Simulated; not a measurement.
# Charge state 0 of Ga_Al (site 2) in Al3GaN4 (Pm)

How does the lattice of Al3GaN4 (Pm) respond to Ga_Al (site 2) at charge 0, and which states lie at the filling edge? The model is a cell of 96 host atoms with 1 Al taken out and 1 Ga put in.

Program: an electronic-structure code. Level of theory: plane-wave PAW DFT, PBEsol; relaxation and single points of a defect supercell. Results are calculated unless marked as measured.

## 1. The structure

The cell holds 96 atoms: 35 Al, 13 Ga and 48 N. Cell: a = 10.087 Å, b = 9.390 Å, c = 10.836 Å, α = 90.0°, β = 90.0°, γ = 90.0°. It derives from Al3GaN4 (space group Pm). Nearest the centre at fractional (0.501, 0.667, 0.666): Ga91 at 0.00 Å, N93 at 1.90 Å, N78 at 1.90 Å, N94 at 1.90 Å, N48 at 1.91 Å, Al89 at 3.10 Å, Al73 at 3.10 Å, Ga92 at 3.10 Å.

Screening for the image-charge correction: ε∞ = (4.99, 4.79, 4.80), ε0 = (9.98, 8.63, 8.67), computed on the host (DFPT, PBEsol).

The cell's shortest repeat is 9.4 Å.

## 2. Relaxation, PBEsol

Random displacements of about 0.05 Å break the site symmetry at the start, so that the relaxation can reach a distorted minimum if there is one. Forces are taken at one point at (¼, ¼, ¼).

q0.relax/input.yaml

```yaml
crystal:
  lattice:
    - [10.08692036, 0.0, 0.00025278]
    - [0.0, 9.39015678, 0.0]
    - [-0.00644816, 0.0, 10.83601904]
  atoms:
    - { symbol: Al, position: [0.25011429, 0.16666667, 0.08366547] }
    - { symbol: Al, position: [0.00045975, 0.16666667, 0.41740262] }
    - { symbol: Al, position: [0.00054363, 0.0, 0.16584607] }
    - { symbol: Ga, position: [0.24970976, 0.0, 0.33310101] }
    - { symbol: "N", position: [0.05558729, 0.0, 0.33316331] }
    - { symbol: "N", position: [0.06122767, 0.16666667, 0.08357752] }
    - { symbol: "N", position: [0.31256195, 0.16666667, 0.42009678] }
    - { symbol: "N", position: [0.31159516, 0.0, 0.16314772] }
    - { symbol: Al, position: [0.25011429, 0.16666667, 0.58366547] }
    - { symbol: Al, position: [0.00045975, 0.16666667, 0.91740262] }
    - { symbol: Al, position: [0.00054363, 0.0, 0.66584607] }
    - { symbol: Ga, position: [0.24970976, 0.0, 0.83310101] }
    - { symbol: "N", position: [0.05558729, 0.0, 0.83316331] }
    - { symbol: "N", position: [0.06122767, 0.16666667, 0.58357752] }
    - { symbol: "N", position: [0.31256195, 0.16666667, 0.92009678] }
    - { symbol: "N", position: [0.31159516, 0.0, 0.66314772] }
    - { symbol: Al, position: [0.25011429, 0.5, 0.08366547] }
    - { symbol: Al, position: [0.00045975, 0.5, 0.41740262] }
    - { symbol: Al, position: [0.00054363, 0.33333333, 0.16584607] }
    - { symbol: Ga, position: [0.24970976, 0.33333333, 0.33310101] }
    - { symbol: "N", position: [0.05558729, 0.33333333, 0.33316331] }
    - { symbol: "N", position: [0.06122767, 0.5, 0.08357752] }
    - { symbol: "N", position: [0.31256195, 0.5, 0.42009678] }
    - { symbol: "N", position: [0.31159516, 0.33333333, 0.16314772] }
    - { symbol: Al, position: [0.25011429, 0.5, 0.58366547] }
    - { symbol: Al, position: [0.00045975, 0.5, 0.91740262] }
    - { symbol: Al, position: [0.00054363, 0.33333333, 0.66584607] }
    - { symbol: Ga, position: [0.24970976, 0.33333333, 0.83310101] }
    - { symbol: "N", position: [0.05558729, 0.33333333, 0.83316331] }
    - { symbol: "N", position: [0.06122767, 0.5, 0.58357752] }
    - { symbol: "N", position: [0.31256195, 0.5, 0.92009678] }
    - { symbol: "N", position: [0.31159516, 0.33333333, 0.66314772] }
    - { symbol: Al, position: [0.25011429, 0.83333333, 0.08366547] }
    - { symbol: Al, position: [0.00045975, 0.83333333, 0.41740262] }
    - { symbol: Al, position: [0.00054363, 0.66666667, 0.16584607] }
    - { symbol: Ga, position: [0.24970976, 0.66666667, 0.33310101] }
    - { symbol: "N", position: [0.05558729, 0.66666667, 0.33316331] }
    - { symbol: "N", position: [0.06122767, 0.83333333, 0.08357752] }
    - { symbol: "N", position: [0.31256195, 0.83333333, 0.42009678] }
    - { symbol: "N", position: [0.31159516, 0.66666667, 0.16314772] }
    - { symbol: Al, position: [0.25011429, 0.83333333, 0.58366547] }
    - { symbol: Al, position: [0.00045975, 0.83333333, 0.91740262] }
    - { symbol: Al, position: [0.00054363, 0.66666667, 0.66584607] }
    - { symbol: Ga, position: [0.24970976, 0.66666667, 0.83310101] }
    - { symbol: "N", position: [0.05558729, 0.66666667, 0.83316331] }
    - { symbol: "N", position: [0.06122767, 0.83333333, 0.58357752] }
    - { symbol: "N", position: [0.31256195, 0.83333333, 0.92009678] }
    - { symbol: "N", position: [0.31159516, 0.66666667, 0.66314772] }
    - { symbol: Al, position: [0.75011429, 0.16666667, 0.08366547] }
    - { symbol: Al, position: [0.50045975, 0.16666667, 0.41740262] }
    - { symbol: Al, position: [0.50054363, 0.0, 0.16584607] }
    - { symbol: Ga, position: [0.74970976, 0.0, 0.33310101] }
    - { symbol: "N", position: [0.55558729, 0.0, 0.33316331] }
    - { symbol: "N", position: [0.56122767, 0.16666667, 0.08357752] }
    - { symbol: "N", position: [0.81256195, 0.16666667, 0.42009678] }
    - { symbol: "N", position: [0.81159516, 0.0, 0.16314772] }
    - { symbol: Al, position: [0.75011429, 0.16666667, 0.58366547] }
    - { symbol: Al, position: [0.50045975, 0.16666667, 0.91740262] }
    - { symbol: Al, position: [0.50054363, 0.0, 0.66584607] }
    - { symbol: Ga, position: [0.74970976, 0.0, 0.83310101] }
    - { symbol: "N", position: [0.55558729, 0.0, 0.83316331] }
    - { symbol: "N", position: [0.56122767, 0.16666667, 0.58357752] }
    - { symbol: "N", position: [0.81256195, 0.16666667, 0.92009678] }
    - { symbol: "N", position: [0.81159516, 0.0, 0.66314772] }
    - { symbol: Al, position: [0.75011429, 0.5, 0.08366547] }
    - { symbol: Al, position: [0.50045975, 0.5, 0.41740262] }
    - { symbol: Al, position: [0.50054363, 0.33333333, 0.16584607] }
    - { symbol: Ga, position: [0.74970976, 0.33333333, 0.33310101] }
    - { symbol: "N", position: [0.55558729, 0.33333333, 0.33316331] }
    - { symbol: "N", position: [0.56122767, 0.5, 0.08357752] }
    - { symbol: "N", position: [0.81256195, 0.5, 0.42009678] }
    - { symbol: "N", position: [0.81159516, 0.33333333, 0.16314772] }
    - { symbol: Al, position: [0.75011429, 0.5, 0.58366547] }
    - { symbol: Al, position: [0.50045975, 0.5, 0.91740262] }
    - { symbol: Al, position: [0.50054363, 0.33333333, 0.66584607] }
    - { symbol: Ga, position: [0.74970976, 0.33333333, 0.83310101] }
    - { symbol: "N", position: [0.55558729, 0.33333333, 0.83316331] }
    - { symbol: "N", position: [0.56122767, 0.5, 0.58357752] }
    - { symbol: "N", position: [0.81256195, 0.5, 0.92009678] }
    - { symbol: "N", position: [0.81159516, 0.33333333, 0.66314772] }
    - { symbol: Al, position: [0.75011429, 0.83333333, 0.08366547] }
    - { symbol: Al, position: [0.50045975, 0.83333333, 0.41740262] }
    - { symbol: Al, position: [0.50054363, 0.66666667, 0.16584607] }
    - { symbol: Ga, position: [0.74970976, 0.66666667, 0.33310101] }
    - { symbol: "N", position: [0.55558729, 0.66666667, 0.33316331] }
    - { symbol: "N", position: [0.56122767, 0.83333333, 0.08357752] }
    - { symbol: "N", position: [0.81256195, 0.83333333, 0.42009678] }
    - { symbol: "N", position: [0.81159516, 0.66666667, 0.16314772] }
    - { symbol: Al, position: [0.75011429, 0.83333333, 0.58366547] }
    - { symbol: Al, position: [0.50045975, 0.83333333, 0.91740262] }
    - { symbol: Ga, position: [0.50054363, 0.66666667, 0.66584607] }
    - { symbol: Ga, position: [0.74970976, 0.66666667, 0.83310101] }
    - { symbol: "N", position: [0.55558729, 0.66666667, 0.83316331] }
    - { symbol: "N", position: [0.56122767, 0.83333333, 0.58357752] }
    - { symbol: "N", position: [0.81256195, 0.83333333, 0.92009678] }
    - { symbol: "N", position: [0.81159516, 0.66666667, 0.66314772] }
  host:
    repeats: [2, 3, 2]
    atoms:
      - { symbol: Al, position: [0.50022857, 0.5, 0.16733093] }
      - { symbol: Al, position: [0.00091951, 0.5, 0.83480524] }
      # ... 6 more atoms of the perfect host
basis:
  ecutwfc: 420
  xc_grid: 2
hamiltonian:
  xc: pbesol
kpoints:
  mp_grid: { grid: [1, 1, 1], shift: [0.25, 0.25, 0.25] }
scf:
  occupations: { method: fixed }
  max_iter: 100
output:
  forces: true
  charged_corrections:
    epsilon: [4.99, 4.79, 4.8]
    static_epsilon: [9.98, 8.63, 8.67]
    defect_position: [0.500544, 0.666667, 0.665846]
relax:
  f_tol: 0.02
  max_steps: 80
  random_displacement: { amplitude: 0.05, seed: 3520 }
checkpoint:
  write: "../q0.relax.run"
  compress: false
  write_wavefunctions: true
  write_every: 100000
```

Command:

```sh
> dft run input.yaml --threads 4 --pin off --max-ram 7536MiB --backend cpu --events-out ev --progress --plain --runs-dir out
```

Numbers of over 12 decimals in the logs are rounded to 6 here.

The log of the run:

```text
[... repeated set-up lines and file paths are left out, and long positions are rounded to six places ...]
Engine: dft, aarch64-unknown-linux-gnu
Pseudopotentials: kind: paw
Pseudopotential: Al, paw, valence charge 3, recommended cutoff 420 eV (normal), Al.paw
Pseudopotential: Ga, paw, valence charge 13, recommended cutoff 420 eV (normal), Ga.paw
Pseudopotential: N, paw, valence charge 5, recommended cutoff 420 eV (normal), N.paw
Functional definition: PBEsol
  exchange = pbesol_x
  correlation = pbesol_c
Crystal: 96 atoms, lattice volume = 1026.364 Å³
Basis set: ecut = 420 eV, 20007 PW (Γ), exchange–correlation on 144×128×150 points (8 copies of the dense FFT grid, shifted against one another)
Bands: 353, of which v1, the nominal top of the filled ones, is band 257 counted from 1 (256 counted from 0)
Symmetry: 1 space group operations
k-points: 1
Non-local potential: Al, projectors of the file, l = 0: 2, l = 1: 2, l = 2: 1
Non-local potential: Ga, projectors of the file, l = 0: 2, l = 1: 2, l = 2: 3, l = 3: 1
Non-local potential: N, projectors of the file, l = 0: 2, l = 1: 2, l = 2: 1
PAW form: soft (Blöchl's): semilocal exchange-correlation on the pseudo side does not see the compensation charge
PAW frozen core: Al, regenerated for the run's functional, and the local potential with it (the file was generated under x = pbe(κ = 0.804, μ = 0.219515), c = pbe(β = 0.066725))
PAW frozen core: Ga, regenerated for the run's functional, and the local potential with it (the file was generated under x = pbe(κ = 0.804, μ = 0.219515), c = pbe(β = 0.066725))
PAW frozen core: N, regenerated for the run's functional, and the local potential with it (the file was generated under x = pbe(κ = 0.804, μ = 0.219515), c = pbe(β = 0.066725))
PAW one-centre angular grid: Al, 110 points (default); XC on 64 Gauss nodes
PAW one-centre angular grid: Ga, 590 points (default); XC on 64 Gauss nodes
PAW one-centre angular grid: N, 110 points (default); XC on 64 Gauss nodes
Initial density: superposition of atomic densities (neutral atoms: chi_scale 0, normalization atom), corrected by the library's trained network
Initial wavefunctions: pseudopotential atomic-orbital guess
Functional: x = pbesol(κ = 0.804, μ = 0.123457), c = pbesol(β = 0.046)
SCF iter   1: F=—  HF=-85303.243575 eV  |F-HF|=—  |Δ(HF+E_count)|=         —  Δρ=1.11e-2  dr2=1.31e0  ethr=1.77e-3  ⟨swp⟩=5.0  Hψ=1176  notcnv=0  defer=94
preconditioner: auto → Resta (q_TF=auto, 2.431 Å⁻¹)  ε∞=4.2  [insulator: Δε(μ)=4.210 eV  Ē_g=14.754 eV  n_scr=252 (ndim 8)  ℏωp=26.3 eV  f_vac=0.000  ε∞_Penn≈4.2]
SCF iter   2: F=—  HF=-85302.861894 eV  |F-HF|=—  |Δ(HF+E_count)|=   3.82e-1  Δρ=1.78e-3  dr2=3.40e-2  ethr=2.55e-4  ⟨swp⟩=2.0  Hψ=507  notcnv=0  defer=94
SCF iter   3: F=—  HF=-85302.855990 eV  |F-HF|=—  |Δ(HF+E_count)|=   5.90e-3  Δρ=9.23e-4  dr2=8.95e-3  ethr=6.61e-6  ⟨swp⟩=2.0  Hψ=403  notcnv=0  defer=94
SCF iter   4: F=—  HF=-85302.853490 eV  |F-HF|=—  |Δ(HF+E_count)|=   2.50e-3  Δρ=2.21e-4  dr2=5.33e-4  ethr=1.74e-6  ⟨swp⟩=2.0  Hψ=407  notcnv=0  defer=94
SCF iter   5: F=—  HF=-85302.853388 eV  |F-HF|=—  |Δ(HF+E_count)|=   1.02e-4  Δρ=8.93e-5  dr2=8.19e-5  ethr=1.04e-7  ⟨swp⟩=2.0  Hψ=518  notcnv=0  defer=94
SCF iter   6: F=-85302.853377 eV  HF=-85302.853382 eV  |F-HF|=4.25e-6  |Δ(HF+E_count)|=   5.91e-6  Δρ=2.34e-5  dr2=7.28e-6  ethr=1.95e-9  ⟨swp⟩=2.0  Hψ=1123  notcnv=0
SCF 1 converged in 6 iterations: F = -85302.853377 eV  dr2 = 7.28e-6
  greatest PAW one-centre occupation: 0.996 electrons in one spin orbital (limit 2), on the Ga atom at site 27 (counted from 0), in its partial waves of l = 2
relax step   1: F+E_penalty+E_count = -85302.85337743 eV  Δ(F+E_penalty+E_count) = +0.000e0 eV  max|allowed force component| = 1.475e0 eV/Å  Δτ_max = 0.0000 Å  (6 SCF iters, dr2 threshold 1.00e-5 eV, accepted)
[... the SCF cycles and remarks between the steps are left out from here to the last step ...]
relax step   2: F+E_penalty+E_count = -85304.48726634 eV  Δ(F+E_penalty+E_count) = -1.634e0 eV  max|allowed force component| = 9.351e-1 eV/Å  Δτ_max = 0.0540 Å  (6 SCF iters, dr2 threshold 1.00e-4 eV, accepted)
relax step   3: F+E_penalty+E_count = -85305.15647334 eV  Δ(F+E_penalty+E_count) = -6.692e-1 eV  max|allowed force component| = 3.744e-2 eV/Å  Δτ_max = 0.0385 Å  (6 SCF iters, dr2 threshold 5.46e-5 eV, accepted)
relax step   4: F+E_penalty+E_count = -85305.15647477 eV  Δ(F+E_penalty+E_count) = -1.432e-6 eV  max|allowed force component| = 3.753e-2 eV/Å  Δτ_max = 0.0000 Å  (4 SCF iters, accepted)
SCF iter   1: F=—  HF=-85305.160402 eV  |F-HF|=—  |Δ(HF+E_count)|=         —  Δρ=3.94e-4  dr2=8.03e-4  ethr=2.83e-6  ⟨swp⟩=4.0  Hψ=690  notcnv=0  defer=94
SCF iter   2: F=—  HF=-85305.160194 eV  |F-HF|=—  |Δ(HF+E_count)|=   2.07e-4  Δρ=1.92e-4  dr2=2.00e-4  ethr=1.56e-7  ⟨swp⟩=3.0  Hψ=603  notcnv=0  defer=93
SCF iter   3: F=—  HF=-85305.160146 eV  |F-HF|=—  |Δ(HF+E_count)|=   4.89e-5  Δρ=4.71e-5  dr2=2.11e-5  ethr=3.88e-8  ⟨swp⟩=2.0  Hψ=505  notcnv=0  defer=92
SCF iter   4: F=—  HF=-85305.157510 eV  |F-HF|=—  |Δ(HF+E_count)|=   2.64e-3  Δρ=1.46e-5  dr2=1.91e-6  ethr=4.10e-9  ⟨swp⟩=2.0  Hψ=518  notcnv=0  defer=92
SCF iter   5: F=—  HF=-85305.157510 eV  |F-HF|=—  |Δ(HF+E_count)|=   1.54e-7  Δρ=5.10e-6  dr2=2.60e-7  ethr=3.72e-10  ⟨swp⟩=2.0  Hψ=505  notcnv=0  defer=92
SCF iter   6: F=-85305.157510 eV  HF=-85305.157510 eV  |F-HF|=4.99e-9  |Δ(HF+E_count)|=   7.48e-8  Δρ=1.31e-6  dr2=1.51e-8  ethr=1.95e-11  ⟨swp⟩=3.0  Hψ=871  notcnv=0
SCF 5 converged in 6 iterations: F = -85305.157510 eV  dr2 = 1.51e-8
relax step   5: F+E_penalty+E_count = -85305.15751016 eV  Δ(F+E_penalty+E_count) = -1.035e-3 eV  max|allowed force component| = 3.368e-3 eV/Å  Δτ_max = 0.0041 Å  (6 SCF iters, accepted)
NSCF: frozen V_eff on 1 k-points
the band table was solved once a step of the walk had ended and its energy, with any forces and stress, was formed, with the checks that follow a solve (1627 applications of the Hamiltonian). They found nothing against the state; [...]
SCF converged after 6 iterations
Free energy (F): -85305.157510 eV
Harris-Foulkes:  -85305.157510 eV  (|F-HF|=4.99e-9)
Internal energy: -85305.157510 eV  (E = F + TS)
E sigma→0 (E₀):  -85305.157510 eV
Fermi energy:    7.605430 eV
--- Per-component energies (eV) ---
  E_band       = 249.505740
  E_kinetic    = 8765.944107
  E_local      = -40155.781645  (includes V_loc(G=0)·N_el)
  E_nonlocal   = 8131.353743
  E_hartree    = 17755.844311
  E_xc         = -5184.931098
  E_vxc        = -5502.682694  (∫ρ·V_xc dr)
  E_paw        = -47210.632963  (= ΣΔE_a)
  E_vpaw       = -6501.019321  (= ΣTr[D̂ρ^β])
  E_aug_tail   = 0.003482  (compensation charges beyond the density's cutoff)
  E_ewald      = -27420.194768
  E_core_change = 13.237321  (= ΣΔE_core)
  E_smearing   = -0.000000  (= −TS)
  E_closure    = 0.000000  (closes the sum)
  Σ components = -85305.157510   (vs F -85305.157510, Δ=0.00e0)
--- Forces (eV/Å), atoms counted from 1 ---
  atom   1  Al    -0.00058913     0.00033704    -0.00059240
  atom   2  Al    -0.00110660    -0.00008372     0.00083825
  [... 22 atoms left out ...]
  atom  25  Al     0.00114116    -0.00048150     0.00260410
  [... 15 atoms left out ...]
  atom  41  Al     0.00067127    -0.00056461     0.00218080
  [... 6 atoms left out ...]
  atom  48  N     -0.00128789    -0.00122247     0.00005844
  [... 24 atoms left out ...]
  atom  73  Al    -0.00020575    -0.00015390     0.00252255
  [... 4 atoms left out ...]
  atom  78  N      0.00219665    -0.00239575    -0.00231025
  [... 10 atoms left out ...]
  atom  89  Al     0.00011320    -0.00164752     0.00225111
  [... 1 atom left out ...]
  atom  91  Ga    -0.00066524     0.00115846    -0.00057748
  atom  92  Ga    -0.00073575    -0.00051825     0.00269432
  atom  93  N     -0.00091526    -0.00117205     0.00187429
  atom  94  N      0.00002834    -0.00036367    -0.00123243
  [... 2 atoms left out ...]
  max |Σ_I F_I| component: 1.77e-4 eV/Å
--- Band table (eV) ---
  k-point 0: bands = ["-7.4494", "-7.1224", "-7.0672", "-7.0159", [... 345 left out ...] "17.4816", "17.4955", "17.5423", "17.5620"]
--- Relaxed structure (5 steps of the walk, 5 accepted, 0 SCFs on fresh bases) ---
  F+E_penalty+E_count = -85305.15751016 eV   max|allowed force component| = 3.368e-3 eV/Å
  atoms:
    - { symbol: Al, position: [0.250058, 0.166493, 0.084121] }
    - { symbol: Al, position: [0.000433, 0.166560, 0.417942] }
    [... 22 atoms left out ...]
    - { symbol: Al, position: [0.248886, 0.499101, 0.583844] }
    [... 15 atoms left out ...]
    - { symbol: Al, position: [0.248885, 0.833937, 0.583837] }
    [... 6 atoms left out ...]
    - { symbol: N, position: [0.306015, 0.666539, 0.663801] }
    [... 24 atoms left out ...]
    - { symbol: Al, position: [0.751004, 0.499501, 0.583997] }
    [... 4 atoms left out ...]
    - { symbol: N, position: [0.562729, 0.496102, 0.582133] }
    [... 10 atoms left out ...]
    - { symbol: Al, position: [0.751006, 0.833511, 0.583996] }
    [... 1 atom left out ...]
    - { symbol: Ga, position: [0.499536, 0.666537, 0.666305] }
    - { symbol: Ga, position: [0.750583, 0.666487, 0.833969] }
    - { symbol: N, position: [0.557147, 0.666526, 0.837411] }
    - { symbol: N, position: [0.562723, 0.836974, 0.582108] }
    [... 2 atoms left out ...]
```

The job ended after 1.7 min (4 threads of Arm Neoverse V1, shared host; peak memory 2.2 GiB; 6.5 min of CPU time).

The steps of the relaxation:

| step | energy less that of the first step (eV) | largest force component (eV/Å) |
| --- | --- | --- |
| 1 | 0.0000 | 1.4751 |
| 2 | -1.6339 | 0.9351 |
| 3 | -2.3031 | 0.0374 |
| 4 | -2.3031 | 0.0375 |
| 5 | -2.3041 | 0.0034 |

The atoms that moved most (Å, from the sites as typed, ahead of the random displacement, the mean shift of all atoms taken out):

| atom | dx | dy | dz | length |
| --- | --- | --- | --- | --- |
| N48 | -0.055 | 0.000 | 0.001 | 0.055 |
| N94 | 0.016 | 0.035 | -0.022 | 0.044 |
| N78 | 0.016 | -0.035 | -0.021 | 0.044 |
| N93 | 0.017 | 0.000 | 0.040 | 0.044 |
| Ga44 | -0.011 | 0.000 | 0.009 | 0.014 |
| Al25 | -0.011 | -0.007 | -0.004 | 0.014 |
| Al41 | -0.012 | 0.007 | -0.004 | 0.014 |
| Al73 | 0.010 | -0.003 | -0.002 | 0.011 |

The largest force component ends at 0.0034 eV/Å, within the tolerance of 0.02 eV/Å. The energy fell by 2.30 eV, counted from the randomly displaced start.

Neighbours of Ga91 at the end:

| atom | distance (Å) |
| --- | --- |
| N93 | 1.943 |
| N78 | 1.949 |
| N94 | 1.950 |
| N48 | 1.952 |
| Al41 | 3.108 |
| Al25 | 3.108 |
| Al89 | 3.113 |
| Al73 | 3.113 |
| Ga92 | 3.116 |
| Ga44 | 3.120 |
| Al66 | 3.122 |
| Al82 | 3.122 |
| Al75 | 3.136 |
| Al59 | 3.136 |
| N96 | 3.146 |
| Al90 | 3.153 |

[end of part 1 of 2]

[Logs are printed without paths, hosts, clocks, repeated set-up lines and the standing remarks that a program may print on its own settings, such as how far it seeks lower states.]

[Hosts, paths, dates, database ids (printed as entryN), source tags and the programs' standing remarks are cut or masked in the printed files.]

[A defect's name tells the site on which it was built; relaxed atoms can leave that site.]

[For some hosts the program warned that the k-mesh of the response run may be too coarse for force constants and the static dielectric constant; such warnings are not shown here.]
